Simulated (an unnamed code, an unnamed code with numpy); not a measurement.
# AlGaAs2: photoexcited carriers and the lattice, part 2 of 2

What does a dense electron–hole plasma do to the lattice of AlGaAs2? The cell was relaxed beforehand at this level; its volume lies 0.2 % under that of the starting entry.

unnamed code; DFT PBEsol, scalar-relativistic, plane waves, PAW.

So far. Step 3 (Ground state, excited electrons 0 e/cell): At this level the gap is 0.82 eV on the k-mesh of the self-consistent run, which can miss the band edges. The relaxed cell has a = 4.008, c = 19.631 Å (conventional setting).

### 4. Phonons, excited electrons 0 e/cell

Small displacements give forces, and their differences give the force constants; the supercell sets the range that they can have.

Contents of input.yaml:

```yaml
crystal:
  lattice:
    - [2.0041045168, 1.1570702823, 6.5435603391]
    - [-2.0041045168, 1.1570702823, 6.5435603391]
    - [0.0, -2.3141405645, 6.5435603391]
  atoms:
    - { symbol: Al, position: [0.000247281, 0.000247281, 0.000247281] }
    - { symbol: Ga, position: [0.4998532647, 0.4998532647, 0.4998532647] }
    - { symbol: As, position: [0.8750102799, 0.8750102799, 0.8750102799] }
    - { symbol: As, position: [0.3748881745, 0.3748881745, 0.3748881745] }
kpoints:
  mp_grid: { grid: [12, 12, 12] }
hamiltonian:
  xc: pbesol
scf:
  occupations: { method: fermi_dirac, width: 0.05 }
  n_extra_bands: 10
output:
  eigenvalues: true
phonons:
  method: fd
  supercell: [1, 1, 1]
```

Run with:

```sh
$ dft run input.yaml --threads 4 --pin off --max-ram 8192MiB --backend cpu --events-out ev --progress --plain --runs-dir out
```

Numbers of over 12 decimals in the logs are rounded to 6 here.

What it wrote:

```text
[...]
Crystal: 4 atoms, lattice volume = 91.043 Å³
Basis set: ecut = 420 eV, 1779 PW (Γ), exchange–correlation on 96×96×96 points (8 copies of the dense FFT grid, shifted against one another)
Bands: 33, of which v1, the nominal top of the filled ones, is band 23 counted from 1 (22 counted from 0)
Symmetry: 6 space group operations
k-points: 189 of 1728 (time reversal used)
[...]
SCF iter   1: F=—  HF=-13895.296207 eV  |F-HF|=—  |Δ(HF+E_count)|=         —  Δρ=3.04e-3  dr2=1.62e-2  ethr=1.77e-3  ⟨swp⟩=6.3  Hψ=28096  notcnv=0  defer=55
[...]
SCF iter  10: F=-13895.290493 eV  HF=-13895.290493 eV  |F-HF|=0.00e0  |Δ(HF+E_count)|=  6.18e-11  Δρ=7.77e-8  dr2=9.18e-12  ethr=1.00e-12  ⟨swp⟩=8.7  Hψ=29074  notcnv=0
SCF 1 converged in 10 iterations: F = -13895.290493 eV  dr2 = 9.18e-12
[...]
Symmetry: 2 space group operations
k-points: 476 of 1728 (time reversal used)
[...]
SCF iter   8: F=-13895.290462 eV  HF=-13895.290462 eV  |F-HF|=1.82e-12  |Δ(HF+E_count)|=  9.09e-12  Δρ=2.75e-8  dr2=7.80e-13  ethr=1.00e-12  ⟨swp⟩=5.0  Hψ=60500  notcnv=0
SCF 2 converged in 8 iterations: F = -13895.290462 eV  dr2 = 7.80e-13
[...]
SCF iter   4: F=-13895.290463 eV  HF=-13895.290463 eV  |F-HF|=5.46e-12  |Δ(HF+E_count)|=  1.82e-12  Δρ=8.79e-8  dr2=4.91e-12  ethr=1.00e-12  ⟨swp⟩=5.0  Hψ=61190  notcnv=0
SCF 3 converged in 4 iterations: F = -13895.290463 eV  dr2 = 4.91e-12
[...]
SCF iter   8: F=-13895.290464 eV  HF=-13895.290464 eV  |F-HF|=0.00e0  |Δ(HF+E_count)|=  7.28e-12  Δρ=3.01e-8  dr2=7.96e-13  ethr=1.00e-12  ⟨swp⟩=5.0  Hψ=56268  notcnv=0
SCF 4 converged in 8 iterations: F = -13895.290464 eV  dr2 = 7.96e-13
[...]
SCF iter   4: F=-13895.290462 eV  HF=-13895.290462 eV  |F-HF|=7.28e-12  |Δ(HF+E_count)|=    0.00e0  Δρ=8.94e-8  dr2=4.54e-12  ethr=1.00e-12  ⟨swp⟩=5.0  Hψ=61362  notcnv=0
SCF 5 converged in 4 iterations: F = -13895.290462 eV  dr2 = 4.54e-12
[...]
SCF iter   8: F=-13895.290464 eV  HF=-13895.290464 eV  |F-HF|=0.00e0  |Δ(HF+E_count)|=  3.64e-12  Δρ=3.76e-8  dr2=1.32e-12  ethr=1.00e-12  ⟨swp⟩=5.0  Hψ=59121  notcnv=0
SCF 6 converged in 8 iterations: F = -13895.290464 eV  dr2 = 1.32e-12
[...]
SCF iter   5: F=-13895.290465 eV  HF=-13895.290465 eV  |F-HF|=0.00e0  |Δ(HF+E_count)|=  1.82e-12  Δρ=4.13e-8  dr2=1.04e-12  ethr=1.00e-12  ⟨swp⟩=5.0  Hψ=56614  notcnv=0
SCF 7 converged in 5 iterations: F = -13895.290465 eV  dr2 = 1.04e-12
[...]
SCF iter   8: F=-13895.290463 eV  HF=-13895.290463 eV  |F-HF|=0.00e0  |Δ(HF+E_count)|=  9.09e-12  Δρ=3.05e-8  dr2=6.94e-13  ethr=1.00e-12  ⟨swp⟩=5.0  Hψ=56506  notcnv=0
SCF 8 converged in 8 iterations: F = -13895.290463 eV  dr2 = 6.94e-13
[...]
SCF iter   4: F=-13895.290463 eV  HF=-13895.290463 eV  |F-HF|=1.82e-12  |Δ(HF+E_count)|=  9.09e-12  Δρ=8.88e-8  dr2=4.51e-12  ethr=1.00e-12  ⟨swp⟩=5.0  Hψ=64858  notcnv=0
SCF 9 converged in 4 iterations: F = -13895.290463 eV  dr2 = 4.51e-12
SCF converged after 10 iterations
Free energy (F): -13895.290493 eV
[...]
Internal energy: -13895.290492 eV  (E = F + TS)
E sigma→0 (E₀):  -13895.290493 eV
Entropy (-TS):   -0.000001 eV (-0.000 meV/atom)
Fermi energy:    7.567685 eV
[...]
--- Forces (eV/Å), atoms counted from 1 ---
  atom   1  Al     0.00000000    -0.00000000    -0.00035946
  atom   2  Ga    -0.00000000    -0.00000000    -0.00049490
  atom   3  As     0.00000000     0.00000000     0.00018390
  atom   4  As    -0.00000000     0.00000000     0.00067002
  max |Σ_I F_I| component: 4.36e-7 eV/Å
--- Band table (eV; the first three rows and the last of 189) ---
  k-point 0: bands = [... 19 lower, 6.0942, 7.0734, 7.0962, 7.0962, 7.9154, 8.9498, 11.0658, 11.0678, ... 6 higher]
  k-point 1: bands = [... 19 lower, 6.0048, 6.2159, 6.9231, 6.9632, 8.6931, 9.4656, 10.9184, 11.3157, ... 6 higher]
  k-point 2: bands = [... 19 lower, 5.0190, 5.7873, 6.5242, 6.6162, 9.4383, 10.0604, 10.6862, 11.6480, ... 6 higher]
  k-point 188: bands = [... 19 lower, 6.3726, 6.3726, 6.6487, 6.6487, 8.6666, 9.4002, 11.7227, 11.7227, ... 6 higher]
--- Phonons: 8 displaced members + reference (amplitude 0.0025 Å, Σ member SCF iterations 49) ---
  symmetry images taken by strict's conditions (phonons.symmetry_images: auto; settled by no image being taken that strict refuses)
  ASR residual: 2.597e-4 → 0.000e0 eV/Å²; symmetrization residual: 9.037e-5 eV/Å²
  largest component of a force at the reference: 6.7e-4 eV/Å
  ASR residual per site (eV/Å²): 1.12e-5 2.60e-4 1.67e-4 8.09e-5
  Γ frequencies (cm⁻¹): 0.00 0.00 0.00 63.65 63.65 206.65 242.44 253.86 253.86 354.46 354.46 357.53
  density of states and harmonic sums: on the 18×18×18 q-mesh, interpolated from the force constants of a 1×1×1 supercell (no non-analytic term)
  largest difference from the sums on the solved wave vectors: F 3.84e-1 eV, S 6.43e-4 and C_V 2.58e-4 eV/K
  zero-point energy: 0.156052 eV/cell   skipped modes (ω ≤ 0): 3   left out of the sums: 4.29e-5 of the cell's modes: C_V's classical limit lies that fraction below 3 k_B per atom; for a crystal, a wire or a layer, F and S can be off by more, and a phonons.interpolated_qmesh denser along its periods is the remedy for the sampling
```

Wall time 89 s (4 threads of Intel Xeon 6975P-C (Granite Rapids), shared host); peak memory 1.5 GiB.

This step gave:

```
point group : 3m
```

### 5. Self-consistent run, excited carriers

Edit input.yaml of step 4 so:

```diff
@@ -15,8 +15,8 @@
 scf:
-  occupations: { method: fermi_dirac, width: 0.05 }
+  occupations: { method: fermi_dirac, width: 0.05, conduction_electrons: 0.08 }
   n_extra_bands: 10
 output:
+  forces: true
+  stress: true
   eigenvalues: true
-phonons:
-  method: fd
-  supercell: [1, 1, 1]
+  populations: true
```

What it wrote:

```text
[...]
Crystal: 4 atoms, lattice volume = 91.043 Å³
Basis set: ecut = 420 eV, 1779 PW (Γ), FFT grids on a1−a3, a2−a3, a3, exchange–correlation on 54×54×96 points (8 copies of the dense FFT grid, shifted against one another)
Bands: 34, of which v1, the nominal top of the filled ones, is band 23 counted from 1 (22 counted from 0)
Symmetry: 6 space group operations
[...]
k-point 2: bands = [... 19 lower, 4.9984, 5.7668, 6.5043, 6.5971, 9.4280, 10.0425, 10.6794, 11.6362, ... 7 higher]
  k-point 188: bands = [... 19 lower, 6.3472, 6.3472, 6.6315, 6.6315, 8.6606, 9.3825, 11.7133, 11.7133, ... 7 higher]
--- Löwdin populations: 4 sites ---
  site symbol       q [e]
     0     Al      2.6253
     1     Ga     12.9638
     2     As     15.0698
     3     As     15.2458
  spilling = 0.002072 (of n_electrons = 46.000000)
[key lines of the parts left out:]
SCF converged after 11 iterations
Free energy (F): -13895.174280 eV
Fermi energy:    7.730533 (holes 6.878399, electrons 8.582667) eV
P = ⅓ Tr σ = 0.1256 GPa (1.256 kbar)
```

Wall time 8.1 s (4 threads); peak memory 0.75 GiB; 31 s of CPU time.

### 6. Phonons, excited electrons 0.08 e/cell

Edit input.yaml of step 5 so:

```diff
@@ -18,5 +18,5 @@
 output:
-  forces: true
-  stress: true
   eigenvalues: true
-  populations: true
+phonons:
+  method: fd
+  supercell: [1, 1, 1]
```

What it wrote:

```text
[...]
Crystal: 4 atoms, lattice volume = 91.043 Å³
Basis set: ecut = 420 eV, 1779 PW (Γ), exchange–correlation on 96×96×96 points (8 copies of the dense FFT grid, shifted against one another)
Bands: 34, of which v1, the nominal top of the filled ones, is band 23 counted from 1 (22 counted from 0)
Symmetry: 6 space group operations
k-points: 189 of 1728 (time reversal used)
[...]
k-point 2: bands = [... 19 lower, 4.9983, 5.7667, 6.5042, 6.5971, 9.4281, 10.0424, 10.6794, 11.6361, ... 7 higher]
  k-point 188: bands = [... 19 lower, 6.3471, 6.3471, 6.6316, 6.6316, 8.6607, 9.3824, 11.7133, 11.7133, ... 7 higher]
[...]
ASR residual: 2.394e-4 → 0.000e0 eV/Å²; symmetrization residual: 1.317e-4 eV/Å²
  largest component of a force at the reference: 3.4e-2 eV/Å
  ASR residual per site (eV/Å²): 2.39e-4 2.11e-4 1.21e-4 8.34e-5
[...]
[key lines of the parts left out:]
SCF converged after 16 iterations
Free energy (F): -13895.174280 eV
Fermi energy:    7.730521 (holes 6.878374, electrons 8.582668) eV
```

Elapsed: 91 s, on 4 threads; peak memory 1.6 GiB.

### 7. Self-consistent run, excited carriers

Edit input.yaml of step 6 so:

```diff
@@ -15,8 +15,8 @@
 scf:
-  occupations: { method: fermi_dirac, width: 0.05, conduction_electrons: 0.08 }
+  occupations: { method: fermi_dirac, width: 0.05, conduction_electrons: 0.24 }
   n_extra_bands: 10
 output:
+  forces: true
+  stress: true
   eigenvalues: true
-phonons:
-  method: fd
-  supercell: [1, 1, 1]
+  populations: true
```

What it wrote:

```text
[...]
Crystal: 4 atoms, lattice volume = 91.043 Å³
Basis set: ecut = 420 eV, 1779 PW (Γ), FFT grids on a1−a3, a2−a3, a3, exchange–correlation on 54×54×96 points (8 copies of the dense FFT grid, shifted against one another)
Bands: 34, of which v1, the nominal top of the filled ones, is band 23 counted from 1 (22 counted from 0)
Symmetry: 6 space group operations
[...]
k-point 2: bands = [... 19 lower, 4.9618, 5.7297, 6.4660, 6.5570, 9.4042, 10.0134, 10.6651, 11.6148, ... 7 higher]
  k-point 188: bands = [... 19 lower, 6.3051, 6.3051, 6.5941, 6.5941, 8.6432, 9.3555, 11.6983, 11.6983, ... 7 higher]
--- Löwdin populations: 4 sites ---
  site symbol       q [e]
     0     Al      2.6414
     1     Ga     12.9897
     2     As     15.0392
     3     As     15.2224
  spilling = 0.002334 (of n_electrons = 46.000000)
[key lines of the parts left out:]
SCF converged after 10 iterations
Free energy (F): -13894.860023 eV
Fermi energy:    7.702135 (holes 6.609586, electrons 8.794685) eV
P = ⅓ Tr σ = 0.3907 GPa (3.907 kbar)
```

The job ended after 7.6 s (4 threads; peak memory 0.76 GiB; 29 s of CPU time).

### 8. Phonons, excited electrons 0.24 e/cell

Edit input.yaml of step 7 so:

```diff
@@ -18,5 +18,5 @@
 output:
-  forces: true
-  stress: true
   eigenvalues: true
-  populations: true
+phonons:
+  method: fd
+  supercell: [1, 1, 1]
```

What it wrote:

```text
[...]
Crystal: 4 atoms, lattice volume = 91.043 Å³
Basis set: ecut = 420 eV, 1779 PW (Γ), exchange–correlation on 96×96×96 points (8 copies of the dense FFT grid, shifted against one another)
Bands: 34, of which v1, the nominal top of the filled ones, is band 23 counted from 1 (22 counted from 0)
Symmetry: 6 space group operations
k-points: 189 of 1728 (time reversal used)
[...]
k-point 2: bands = [... 19 lower, 4.9618, 5.7296, 6.4660, 6.5570, 9.4043, 10.0133, 10.6651, 11.6148, ... 7 higher]
  k-point 188: bands = [... 19 lower, 6.3050, 6.3050, 6.5942, 6.5942, 8.6432, 9.3555, 11.6983, 11.6983, ... 7 higher]
[...]
ASR residual: 1.126e-4 → 0.000e0 eV/Å²; symmetrization residual: 1.293e-4 eV/Å²
  largest component of a force at the reference: 7.4e-2 eV/Å
  ASR residual per site (eV/Å²): 1.13e-4 7.10e-5 9.65e-5 1.98e-5
[...]
[key lines of the parts left out:]
SCF converged after 14 iterations
Free energy (F): -13894.860023 eV
Fermi energy:    7.702143 (holes 6.609596, electrons 8.794689) eV
```

The job ended after 95 s (4 threads; peak memory 1.6 GiB).

### 9. Self-consistent run, excited carriers

Edit input.yaml of step 8 so:

```diff
@@ -15,8 +15,8 @@
 scf:
-  occupations: { method: fermi_dirac, width: 0.05, conduction_electrons: 0.24 }
+  occupations: { method: fermi_dirac, width: 0.05, conduction_electrons: 0.6 }
   n_extra_bands: 10
 output:
+  forces: true
+  stress: true
   eigenvalues: true
-phonons:
-  method: fd
-  supercell: [1, 1, 1]
+  populations: true
```

What it wrote:

```text
[...]
Crystal: 4 atoms, lattice volume = 91.043 Å³
Basis set: ecut = 420 eV, 1779 PW (Γ), FFT grids on a1−a3, a2−a3, a3, exchange–correlation on 54×54×96 points (8 copies of the dense FFT grid, shifted against one another)
Bands: 34, of which v1, the nominal top of the filled ones, is band 23 counted from 1 (22 counted from 0)
Symmetry: 6 space group operations
[...]
k-point 2: bands = [... 19 lower, 4.8891, 5.6548, 6.3880, 6.4780, 9.3574, 9.9573, 10.6385, 11.5742, ... 7 higher]
  k-point 188: bands = [... 19 lower, 6.2210, 6.2210, 6.5169, 6.5169, 8.6084, 9.3048, 11.6676, 11.6676, ... 7 higher]
--- Löwdin populations: 4 sites ---
  site symbol       q [e]
     0     Al      2.6724
     1     Ga     13.0417
     2     As     14.9760
     3     As     15.1729
  spilling = 0.002980 (of n_electrons = 46.000000)
[key lines of the parts left out:]
SCF converged after 10 iterations
Free energy (F): -13893.950529 eV
Fermi energy:    7.646122 (holes 6.231802, electrons 9.060441) eV
P = ⅓ Tr σ = 1.4242 GPa (14.242 kbar)
```

It took 7.9 s on 4 threads; peak memory 0.76 GiB; 31 s of CPU time.

Forces of up to 0.17 eV/Å remain, so this geometry is not at rest at this level.

### 10. Phonons, excited electrons 0.6 e/cell

Edit input.yaml of step 9 so:

```diff
@@ -18,5 +18,5 @@
 output:
-  forces: true
-  stress: true
   eigenvalues: true
-  populations: true
+phonons:
+  method: fd
+  supercell: [1, 1, 1]
```

What it wrote:

```text
[...]
Crystal: 4 atoms, lattice volume = 91.043 Å³
Basis set: ecut = 420 eV, 1779 PW (Γ), exchange–correlation on 96×96×96 points (8 copies of the dense FFT grid, shifted against one another)
Bands: 34, of which v1, the nominal top of the filled ones, is band 23 counted from 1 (22 counted from 0)
Symmetry: 6 space group operations
k-points: 189 of 1728 (time reversal used)
[...]
k-point 2: bands = [... 19 lower, 4.8891, 5.6548, 6.3880, 6.4780, 9.3574, 9.9573, 10.6385, 11.5742, ... 7 higher]
  k-point 188: bands = [... 19 lower, 6.2210, 6.2210, 6.5169, 6.5169, 8.6084, 9.3047, 11.6676, 11.6676, ... 7 higher]
[...]
ASR residual: 2.015e-4 → 0.000e0 eV/Å²; symmetrization residual: 1.275e-4 eV/Å²
  largest component of a force at the reference: 1.7e-1 eV/Å
  ASR residual per site (eV/Å²): 1.52e-4 1.43e-4 2.01e-4 1.13e-4
[...]
[key lines of the parts left out:]
SCF converged after 14 iterations
Free energy (F): -13893.950529 eV
Fermi energy:    7.646121 (holes 6.231797, electrons 9.060445) eV
```

Elapsed: 97 s, on 4 threads; peak memory 1.6 GiB.

### 11. The series

This step: DFT PBEsol, scalar-relativistic, plane waves, PAW (unnamed code with numpy post-processing).

At the cell of the ground state; adiabatic phonons, no LO-TO term. Series, by row:

| x electrons a cell held in the conduction bands (e/cell) | carriers (cm^-3) | pressure change (GPa) | gap between the band sets (eV) | Fermi level - valence top (eV) | largest force component (eV/Å) | highest Γ mode (cm⁻¹) | lowest optical Γ mode (cm⁻¹) | lowest mode off Γ (cm⁻¹) |
| --- | --- | --- | --- | --- | --- | --- | --- | --- |
| 0 | 0 | 0.004 | 0.8191 | - | 7.00e-4 | 357.5 | 63.6 | - |
| 0.08 | 8.79e20 | 0.126 | 0.8317 | - | 0.0337 | 343.6 | 61.1 | - |
| 0.24 | 2.64e21 | 0.391 | 0.8509 | - | 0.0739 | 330.3 | 55.8 | - |
| 0.6 | 6.59e21 | 1.425 | 0.8928 | - | 0.1741 | 301.5 | 38.6 | - |

Table of frequency by x electrons a cell held in the conduction bands:

| x electrons a cell held in the conduction bands (e/cell) | highest Γ mode (cm⁻¹) | lowest optical Γ mode (cm⁻¹) |
| --- | --- | --- |
| 0.000 | 358 | 63.6 |
| 0.080 | 344 | 61.1 |
| 0.240 | 330 | 55.8 |
| 0.600 | 302 | 38.6 |

### 12. Results

| Property | Result |
| --- | --- |
| x electrons a cell held in the conduction bands (e/cell), first and last | 0 and 0.6 |
| carriers (cm^-3), first and last | 0 and 6.59e21 |
| pressure change (GPa), first and last | 0.004 and 1.425 |
| gap between the band sets (eV), first and last | 0.8191 and 0.8928 |
| largest force component (eV/Å), first and last | 7.00e-4 and 0.1741 |
| highest Γ mode (cm⁻¹), first and last | 357.5 and 301.5 |
| lowest optical Γ mode (cm⁻¹), first and last | 63.6 and 38.6 |

With 0.6 excited electrons a cell the highest zone-centre frequency falls by 15.7 %. The highest zone-centre frequency goes from 358 to 302 cm⁻¹ at the last point. At the last point the carriers raise the mean pressure on the clamped cell by 1.4 GPa. Frequencies are ranked by size, not followed by pattern, so where modes cross a single mode can soften far more than these figures show. In the members of the series only the zone centre was solved for the phonons. The ions stay at their ground-state places. The gap column is the Kohn–Sham value and leaves out the change in screened exchange among the carriers. Electrons and holes keep separate Fermi levels, as after a light pulse and before recombination. Spin–orbit coupling is left out, which can shift and split bands of the heavier elements.

[Launcher and loader lines and one remark on files are left out of these logs.]

[Logs are printed without paths, hosts, clocks, repeated set-up lines and the standing remarks that a program may print on its own settings, such as how far it seeks lower states.]

[Hosts, paths, dates, database ids (printed as entryN), source tags and the programs' standing remarks are cut or masked in the printed files.]
